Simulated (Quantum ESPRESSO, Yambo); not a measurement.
Two runs on PbO (P4/nmm).

The database entry behind the starting cell differs from later determinations by our own check (c about 1 % long), so it need not match the best structure at ambient conditions.

```
Pb O
1.0
     3.96000    0.00000    0.00000
     0.00000    3.96000    0.00000
     0.00000    0.00000    5.07000
Pb O
2 2
Direct
  0.00000 0.50000 0.23851
  0.50000 0.00000 0.76149
  0.00000 0.00000 0.00000
  0.50000 0.50000 0.00000
```

The cell and positions come from the Crystallography Open Database and are kept as given unless a step says otherwise. Spin-orbit coupling is left out unless a run names it.

The first (Yambo, G0W0 on PBE, norm-conserving files, 4×4×2 mesh, 163 bands, screening to 156.5 eV, Godby-Needs plasmon pole) moved the gap on the mesh from 1.14 eV to 1.23 eV.

**Question.** What gap does the second give (Yambo, G0W0 on PBE, norm-conserving files, 4×4×2 mesh, 359 bands, screening to 244.9 eV, Godby-Needs plasmon pole)?

1.36 eV, that is +0.13 eV from the first. More bands and a higher cutoff deepen the correlation part, unequally for the two edges.

In the G0W0 run levels were corrected at 2 k points alone, so a gap called «on the mesh» is the least over those, and an edge elsewhere would be missed.

The 4×4×2 mesh is coarse for this cell, which bears on the long-range parts of exchange and screening.

Measured cost of this study's runs, whether or not they are used above (PBE, PbO, 4 atoms, cutoff 76 Ry), all on 4 MPI ranks of Arm Neoverse V1, shared host:

| program | run | k-mesh | bands | wall time |
| --- | --- | --- | --- | --- |
| Quantum ESPRESSO's pw.x | SCF | 6×6×4 | – | 37 s |
| Quantum ESPRESSO's pw.x | states at fixed density | 4×4×2 | 359 | 1.9 min |

Each time is that of one step. Some steps read the files of earlier runs, which need not all be listed here.

[Paths, hosts, dates, memory and timing lines, banners, echoed tables and standing remarks are left out of the program output.]

[Logs are printed without paths, hosts, clocks, repeated set-up lines and the standing remarks that a program may print on its own settings, such as how far it seeks lower states.]

[Runs of the session that timed out or met a known fault of the program may be left out.]

[Hosts, paths, dates, database ids (printed as entryN), source tags and the programs' standing remarks are cut or masked in the printed files.]

[This study's Quantum ESPRESSO runs used version 7.5.]
